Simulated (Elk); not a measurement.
# Optical response of TaC

Aim: the dielectric function of TaC, and the optical constants that follow from it. The cell comes from an older database entry, whose edges can differ from later determinations, mostly by under a per cent.

Method: DFT, LDA, all-electron APW+lo, Dirac cores, scalar-relativistic bands, independent-particle optical response without local fields, in Elk 11.2.3 (patched build).

The database entry behind the starting cell differs from later determinations by our own check (0.1 to 0.3 % short, probably kX units), so it need not match the best structure at ambient conditions.

### Step 1. The structure

Symmetry: Fm-3m, No. 225, cubic system. The conventional cell has a = 4.446 Å, b = 4.446 Å, c = 4.446 Å, α = 90.00°, β = 90.00°, γ = 90.00°. Nearest to Ta lie 6 C at 2.22 Å. Nearest to C lie 6 Ta at 2.22 Å. Farther neighbours are not listed.

### Step 2. Ground state

First the ground state: is it a metal or has it a gap?

This step: DFT, LDA, all-electron APW+lo, Dirac cores, scalar-relativistic bands, ground state (Elk 11.2.3 (patched build)).

Contents of elk.in:

```
tasks
  0
  120

xctype
  3

nempty
  12

lorbcnd
  .true.

rgkmax
  7.0

swidth
  0.0018375

maxscl
  100

epsengy
  1e-05

sppath
  './'

avec
  0.000000000000 4.200861175043 4.200861175043
  4.200861175043 0.000000000000 4.200861175043
  4.200861175043 4.200861175043 0.000000000000

atoms
  2
  'Ta.in'
  1
  0.000000000000 0.000000000000 0.000000000000   0.000 0.000 0.000
  'C.in'
  1
  0.500000000000 0.500000000000 0.500000000000   0.000 0.000 0.000

ngridk
  12 12 12
```

Started as:

```
OMP_NUM_THREADS=4 elk
```

Numbers of over 12 decimals in the logs are rounded to 6 here.

The program printed:

```text
┌─────────────────────────┐
│ Elk code version 11.2.3 │
└─────────────────────────┘

All units are atomic (Hartree, Bohr, etc.)

┌─────────────────────────────────────────────────┐
│ Ground-state run starting from atomic densities │
└─────────────────────────────────────────────────┘

Lattice vectors :
   0.000000000       4.200861175       4.200861175
   4.200861175       0.000000000       4.200861175
   4.200861175       4.200861175       0.000000000

Reciprocal lattice vectors :
 -0.7478449115      0.7478449115      0.7478449115
  0.7478449115     -0.7478449115      0.7478449115
  0.7478449115      0.7478449115     -0.7478449115

Unit cell volume      :    148.2671655
Brillouin zone volume :    1.672994912

Muffin-tin inner radius fraction :   0.1000000000E-01

Nuclei treated as point charges

Species : 1 (Ta)
 parameters loaded from : Ta.in
 name : tantalum
 nuclear charge    :   -73.00000000
 electronic charge :    73.00000000
 atomic mass :    329847.8435
 muffin-tin radius :    2.526611150
 number of radial points in muffin-tin :    697
 inner part over the whole radius :   0.9981235117E-02
 number on inner part of muffin-tin    :    499
 approximate nuclear radius :   0.1005189763E-03
 number of mesh points to nuclear radius :    262
 atomic positions (lattice), magnetic fields (Cartesian) :
  1 :   0.00000000  0.00000000  0.00000000    0.00000000  0.00000000  0.00000000

Species : 2 (C)
 parameters loaded from : C.in
 name : carbon
 nuclear charge    :   -6.000000000
 electronic charge :    6.000000000
 atomic mass :    21894.16674
 muffin-tin radius :    1.624250025
 number of radial points in muffin-tin :    297
 inner part over the whole radius :   0.9993962272E-02
 number on inner part of muffin-tin    :    203
 approximate nuclear radius :   0.4747601631E-04
 number of mesh points to nuclear radius :     84
 atomic positions (lattice), magnetic fields (Cartesian) :
  1 :   0.50000000  0.50000000  0.50000000    0.00000000  0.00000000  0.00000000

Total number of atoms per unit cell :    2
Total muffin-tin volume :    85.51149724
 ratio of muffin-tin to unit cell volume :   0.5767392732

Spin treatment :
 spin-unpolarised

Number of Bravais lattice symmetries :   48
Number of crystal symmetries         :   48
Crystal has inversion symmetry
Real symmetric eigensolver will be used

k-point grid :     12    12    12
k-point offset :    0.000000000       0.000000000       0.000000000
k-point set is reduced with full crystal symmetry group
Total number of k-points :       72

Muffin-tin radius times maximum |G+k| :    7.000000000
 using average radius
Maximum |G+k| for APW functions       :    3.372794080
Maximum (1/2)|G+k|²                   :    5.687869955
Maximum |G| for potential and density :    12.00000000
Constant for pseudocharge density :    8
 order of it for each species :   15  15
 order of it for pair densities of each species (exact exchange by exxq0 0: 15) :   14   4
Radial integration step length :    1

G-vector grid sizes :     24    24    24
Number of G-vectors :     4285

Maximum angular momentum used for
 APW functions            :    8
 outer part of muffin-tin :    6
 inner part of muffin-tin :    2

Total nuclear charge    :   -79.00000000
Total core charge       :    48.00000000
Total valence charge    :    31.00000000
Total excess charge     :    0.000000000
Total electronic charge :    79.00000000

Effective Wigner radius, rₛ :   0.7652025843

Number of empty states         :     24
Total number of valence states :     40
Total number of core states    :     48

Conduction state local-orbitals added automatically
Third-order local-orbitals added for an l without core states : F
Total number of local-orbitals :    130

Exchange-correlation functional :      3     0     0
 Perdew-Wang/Ceperley-Alder, Phys. Rev. B 45, 13244 (1992)
 gradient requirement :    0
 local density approximation (LDA)

Smearing type :    3
 Fermi-Dirac
Smearing width :   0.1837500000E-02
Effective electronic temperature (K) :    580.2366081

Mixing type :    3
 Broyden mixing, J. Phys. A: Math. Gen. 17, L317 (1984)

Kohn-Sham potential initialised from atomic data

┌──────────────────────────────┐
│ Self-consistent loop started │
└──────────────────────────────┘

┌─────────────────┐
│ Loop number : 1 │
└─────────────────┘

Energies :
 Fermi                       :     0.359343
 sum of occupied eigenvalues :     -9569.3134052136
 electron kinetic            :      17556.874302664
 core electron kinetic       :      16967.403531957
 Coulomb                     :     -32898.702236265
 Coulomb potential           :     -26723.602005063
 nuclear-nuclear             :     -1520.6638333590
 electron-nuclear            :     -36063.372493387
 Hartree                     :      4685.3340904811
 Madelung                    :     -19536.901233733
 xc potential                :     -402.58570281489
 exchange                    :     -305.30009550595
 correlation                 :     -7.944869
 electron entropic           :    -0.83211429048528E-04
 total energy                :     -15655.072981020

Density of states at Fermi energy :    6.375762862
 (states/Hartree/unit cell)

Estimated indirect band gap :   0.6073700171E-02
 from k-point 18 to k-point 8
Estimated direct band gap   :   0.2021759216E-01
 at k-point 18

Charges :
 core                        :    48.00000000
 valence                     :    31.00000000
 interstitial                :    2.941819745
 muffin-tins (core leakage)
  species : 1 (Ta)
   atom 1                    :    70.48601921     ( -0.3302493560E-05)
  species : 2 (C)
   atom 1                    :    5.572161047     (  0.1440201287E-04)
 total in muffin-tins        :    76.05818025
 total calculated charge     :    78.99965998
 total charge                :    79.00000000
 error                       :   0.3400223648E-03

┌─────────────────┐
│ Loop number : 2 │
└─────────────────┘

Energies :
 Fermi                       :     0.360679
 sum of occupied eigenvalues :     -9569.4245014421
 electron kinetic            :      17557.031803845
 core electron kinetic       :      16967.544866875
 Coulomb                     :     -32898.967292305
 Coulomb potential           :     -26723.282927125
 nuclear-nuclear             :     -1520.6638333590
 electron-nuclear            :     -36064.224296496
 Hartree                     :      4685.9208375503
 Madelung                    :     -19537.325828742
 xc potential                :     -403.17337816157
 exchange                    :     -305.30794830591
 correlation                 :     -7.944904
 electron entropic           :    -0.88483676013064E-04
 total energy                :     -15655.188429649

Density of states at Fermi energy :    6.891683826
 (states/Hartree/unit cell)

Estimated indirect band gap :   0.5599022380E-02
 from k-point 18 to k-point 8
Estimated direct band gap   :   0.1948781332E-01
 at k-point 18

Charges :
 core                        :    48.00000000
 valence                     :    31.00000000
 interstitial                :    2.945141472
 muffin-tins (core leakage)
  species : 1 (Ta)
   atom 1                    :    70.50261362     ( -0.3306624549E-05)
  species : 2 (C)
   atom 1                    :    5.552244913     (  0.1443207387E-04)
 total in muffin-tins        :    76.05485853
 total calculated charge     :    78.99966684
 total charge                :    79.00000000
 error                       :   0.3331555815E-03

RMS change in Kohn-Sham potential (target) :   0.3334064716     (  0.1000000000E-05)
Absolute change in total energy (target)   :   0.1154486285     (  0.1000000000E-04)

[... 14 loops left out ...]

┌──────────────────┐
│ Loop number : 17 │
└──────────────────┘

Energies :
 Fermi                       :     0.520876
 sum of occupied eigenvalues :     -9563.2177503979
 electron kinetic            :      17564.433453738
 core electron kinetic       :      16968.257696133
 Coulomb                     :     -32905.721269014
 Coulomb potential           :     -26711.615300873
 nuclear-nuclear             :     -1520.6638333590
 electron-nuclear            :     -36089.715964422
 Hartree                     :      4704.6585287671
 Madelung                    :     -19549.913618577
 xc potential                :     -416.03590326303
 exchange                    :     -305.53186614112
 correlation                 :     -7.946721
 electron entropic           :    -0.27727319578212E-03
 total energy                :     -15654.766680109

Density of states at Fermi energy :    26.38028850
 (states/Hartree/unit cell)

Estimated indirect band gap :   0.1442653713E-02
 from k-point 51 to k-point 68
Estimated direct band gap   :   0.3336565840E-01
 at k-point 2

Charges :
 core                        :    48.00000000
 valence                     :    31.00000000
 interstitial                :    2.998679193
 muffin-tins (core leakage)
  species : 1 (Ta)
   atom 1                    :    71.15478922     ( -0.3422028293E-05)
  species : 2 (C)
   atom 1                    :    4.846531588     (  0.1470749216E-04)
 total in muffin-tins        :    76.00132081
 total calculated charge     :    78.99989277
 total charge                :    79.00000000
 error                       :   0.1072302652E-03

RMS change in Kohn-Sham potential (target) :   0.9110409229E-08 (  0.1000000000E-05)
Absolute change in total energy (target)   :   0.4349405572E-05 (  0.1000000000E-04)

Convergence targets achieved

┌──────────────────┐
│ Loop number : 18 │
└──────────────────┘

Energies :
 Fermi                       :     0.520876
 sum of occupied eigenvalues :     -9563.2177506851
 electron kinetic            :      17564.433453236
 core electron kinetic       :      16968.257695675
 Coulomb                     :     -32905.721268792
 Coulomb potential           :     -26711.615300594
 nuclear-nuclear             :     -1520.6638333590
 electron-nuclear            :     -36089.715964247
 Hartree                     :      4704.6585288146
 Madelung                    :     -19549.913618494
 xc potential                :     -416.03590332640
 exchange                    :     -305.53186614079
 correlation                 :     -7.946721
 electron entropic           :    -0.27727319554479E-03
 total energy                :     -15654.766680389

Density of states at Fermi energy :    26.38028855
 (states/Hartree/unit cell)

Estimated indirect band gap :   0.1442653518E-02
 from k-point 51 to k-point 68
Estimated direct band gap   :   0.3336565814E-01
 at k-point 2

Charges :
 core                        :    48.00000000
 valence                     :    31.00000000
 interstitial                :    2.998679195
 muffin-tins (core leakage)
  species : 1 (Ta)
   atom 1                    :    71.15478922     ( -0.3422028399E-05)
  species : 2 (C)
   atom 1                    :    4.846531589     (  0.1470749204E-04)
 total in muffin-tins        :    76.00132080
 total calculated charge     :    78.99989277
 total charge                :    79.00000000
 error                       :   0.1072302632E-03

┌──────────────────────────────┐
│ Self-consistent loop stopped │
└──────────────────────────────┘

Wrote STATE.OUT
```

The job ended after 10 s (4 threads of Arm Neoverse V1, shared host; peak memory 0.07 GiB).

Read-outs, printed or worked out from the files:

| Quantity | Value |
| --- | --- |
| total energy | -15655 Ha |
| Fermi energy | 14.17 eV |
| DOS at the Fermi level | 0.9695 states/eV/cell |

There are states at the Fermi level within the smearing, so the occupations stay smeared and the carriers get a Drude term.

### Step 3. Independent particles

With the density converged, the vertical transitions are summed over the zone.

This step: DFT, LDA, all-electron APW+lo, Dirac cores, scalar-relativistic bands, independent-particle optical response without local fields (Elk 11.2.3 (patched build)).

Edit elk.in of step 2 so:

```diff
@@ -1,4 +1,9 @@
 tasks
-  0
-  120
+  121
+
+optcomp
+  1 1
+
+intraband
+  .true.
 
@@ -17,9 +22,7 @@
 swidth
-  0.0018375
+  0.0055124
 
-maxscl
-  100
-
-epsengy
-  1e-05
+wplot
+  400 100 0
+  0.0 0.58799
```

Started as:

```
OMP_NUM_THREADS=4 elk
```

The program printed:

```text
┌─────────────────────────────────┐
│ Elk code version 11.2.3 started │
└─────────────────────────────────┘

┌────────────────────┐
│ Current task : 121 │
└────────────────────┘
Info(checkmt): changed muffin-tin radius of species 1 (Ta) from   2.8000 to   2.5266
Info(checkmt): changed muffin-tin radius of species 2 (C) from   1.8000 to   1.6243

Info(dielectric):
 dielectric tensor written to EPSILON_ij.OUT
 optical conductivity written to SIGMA_ij.OUT
 plasma frequency written to PLASMA_ij.OUT
 for components
  i = 1, j = 1

┌──────────────────┐
│ Elk code stopped │
└──────────────────┘
```

Elapsed: 2.5 s, on 4 threads; peak memory 0.02 GiB; 9.9 s of CPU time.

This step gave:

- Drude plasma energy, first axis: 8.386 eV

The Im ε, E ∥ x has structure finer than the step of the table below, so its rows give means over 0.5 eV, whole bins alone (the curve runs from 0.32 to 16.0 eV). Peaks (eV: height): 1.72: 13.4, 4.68: 15.7, 5.32: 16.0.

Sum at mesh points, not converged in k. Table of Im ε, E ∥ x by photon energy; means over each step:

photon energy (eV), Im ε, E ∥ x and a bar:
```
      1.0         21 ##############################
      1.5         12 ################
      2.0         10 ##############
      2.5          7 ########
      3.0          8 ##########
      3.5          7 #########
      4.0         11 ###############
      4.5         15 ####################
      5.0         13 ##################
      5.5         13 #################
      6.0         10 #############
      6.5         10 #############
      7.0          9 ############
      7.5          7 #########
      8.0          7 #########
      8.5          8 ##########
      9.0          7 ########
      9.5          5 #####
     10.0          5 ######
     10.5          5 #####
     11.0          4 ####
     11.5          5 #####
     12.0          5 #####
     12.5          4 ####
     13.0          3 ###
     13.5          3 ##
     14.0          2 ##
     14.5          2 #
     15.0          2 #
     15.5          1
```

Values under 1 per cm are given as 1; sum at mesh points, not converged in k. Absorption coefficient, E ∥ x against photon energy:

photon energy (eV), log10 absorption coefficient, E ∥ x (1/cm) and a bar from the least value:
```
     1.00        5.9 ######
     2.00        5.8 ####
     3.00        5.7 
     4.00        5.8 ####
     5.00        6.1 ################
     6.00        6.1 ##################
     7.00        6.2 ######################
     8.00        6.2 ######################
     9.00        6.3 ###########################
    10.00        6.3 ##########################
    11.00        6.2 #######################
    12.00        6.3 ############################
    13.00        6.4 ##############################
    14.00        6.4 #############################
    15.00        6.4 #############################
```

The loss function −Im 1/ε at q → 0, E ∥ x has structure finer than the step of the table below, so its rows give means over 0.5 eV, whole bins alone (the curve runs from 0.32 to 16.0 eV). Peaks (eV: height): 2.52: 0.179, 7.80: 0.144, 9.68: 0.215, 11.00: 0.252, 14.52: 0.284.

Sum at mesh points, not converged in k. The loss function −Im 1/ε at q → 0, E ∥ x by energy loss; means over each step:

| energy loss (eV) | loss function −Im 1/ε at q → 0, E ∥ x |
| --- | --- |
| 1.0 | 0.00749 |
| 1.5 | 0.0300 |
| 2.0 | 0.0659 |
| 2.5 | 0.134 |
| 3.0 | 0.114 |
| 3.5 | 0.0827 |
| 4.0 | 0.0521 |
| 4.5 | 0.0604 |
| 5.0 | 0.0726 |
| 5.5 | 0.0785 |
| 6.0 | 0.101 |
| 6.5 | 0.102 |
| 7.0 | 0.104 |
| 7.5 | 0.130 |
| 8.0 | 0.138 |
| 8.5 | 0.125 |
| 9.0 | 0.120 |
| 9.5 | 0.176 |
| 10.0 | 0.174 |
| 10.5 | 0.176 |
| 11.0 | 0.235 |
| 11.5 | 0.202 |
| 12.0 | 0.182 |
| 12.5 | 0.162 |
| 13.0 | 0.194 |
| 13.5 | 0.216 |
| 14.0 | 0.240 |
| 14.5 | 0.272 |
| 15.0 | 0.248 |
| 15.5 | 0.312 |

The reflectivity at normal incidence, E ∥ x has structure finer than the step of the table below, so its rows give means over 0.5 eV, whole bins alone (the curve runs from 0.32 to 16.0 eV). Peaks (eV: height): 5.44: 51.0, 7.24: 46.8, 8.92: 51.1, 10.52: 43.7, 12.56: 51.1, 14.96: 55.0.

Sum at mesh points, not converged in k. Table of reflectivity at normal incidence, E ∥ x by photon energy; means over each step:

photon energy (eV), reflectivity at normal incidence, E ∥ x (%) and a bar from the least value:
```
      1.0       89.9 ##############################
      1.5       76.9 #######################
      2.0       61.3 ################
      2.5       39.7 #####
      3.0       32.4 #
      3.5       30.6 
      4.0       38.1 ####
      4.5       43.9 #######
      5.0       44.1 #######
      5.5       48.4 #########
      6.0       41.8 ######
      6.5       41.9 ######
      7.0       43.7 #######
      7.5       42.3 ######
      8.0       38.2 ####
      8.5       40.2 #####
      9.0       48.8 #########
      9.5       42.5 ######
     10.0       38.4 ####
     10.5       42.5 ######
     11.0       35.9 ###
     11.5       34.1 ##
     12.0       39.6 #####
     12.5       48.5 #########
     13.0       47.6 #########
     13.5       48.2 #########
     14.0       47.4 #########
     14.5       45.4 ########
     15.0       52.7 ###########
     15.5       50.8 ##########
```

From ε follow the optical constants at some laser and lamp lines:

| wavelength (nm) | n | k | R (%) | 1/α |
| --- | --- | --- | --- | --- |
| 1550 | 1.33 | 9.340 | 94.3 | 13 nm |
| 1064 | 1.57 | 6.321 | 86.5 | 13 nm |
| 800 | 1.43 | 3.902 | 73.0 | 16 nm |
| 532 | 1.51 | 2.517 | 52.2 | 17 nm |
| 405 | 2.32 | 1.576 | 31.3 | 20 nm |
| 308 | 3.57 | 1.592 | 39.0 | 15 nm |
| 193 | 2.32 | 2.102 | 39.9 | 7.3 nm |

In reflection the computed colour is yellow: x = 0.364, y = 0.378, luminous reflectivity 53 %.

### Step 4. What came out

| Item | Value |
| --- | --- |
| Drude plasma energy, first axis | 8.39 eV |

What this shows: At this level (LDA, independent particles) TaC is a metal with a Drude plasma energy of 8.4 eV. The mesh is too coarse to trust the carriers' weight, the reflectivity or the colour to better than tens of per cent. Along x the bare Drude plasma energy is 8.4 eV; Re ε first rises through zero at 2.52 eV, far lower, because interband transitions screen the carriers. Im ε is 5.6 there, so the loss peak at that energy is weak. In reflection the computed colour is yellow: x = 0.364, y = 0.378, luminous reflectivity 53 %. The carriers' damping of 0.15 eV is typed, not computed; at 0.8 eV the carriers give 80 % of Im ε along the first axis; the rest comes from the sum over bands, which at low energy also holds close bands and the noise of the mesh. Spin-orbit coupling is left out although heavy atoms are present. The sum runs over mesh points 0.20 Å⁻¹ apart with no interpolation, so peaks are partly noise of the mesh, and the Drude plasma energy, a sum over the Fermi surface, isn't converged.

[Machine, clock and banner lines and Python warnings are left out of the logs.]

[Logs are printed without paths, hosts, clocks, repeated set-up lines and the standing remarks that a program may print on its own settings, such as how far it seeks lower states.]

[Hosts, paths, dates, database ids (printed as entryN), source tags and the programs' standing remarks are cut or masked in the printed files.]
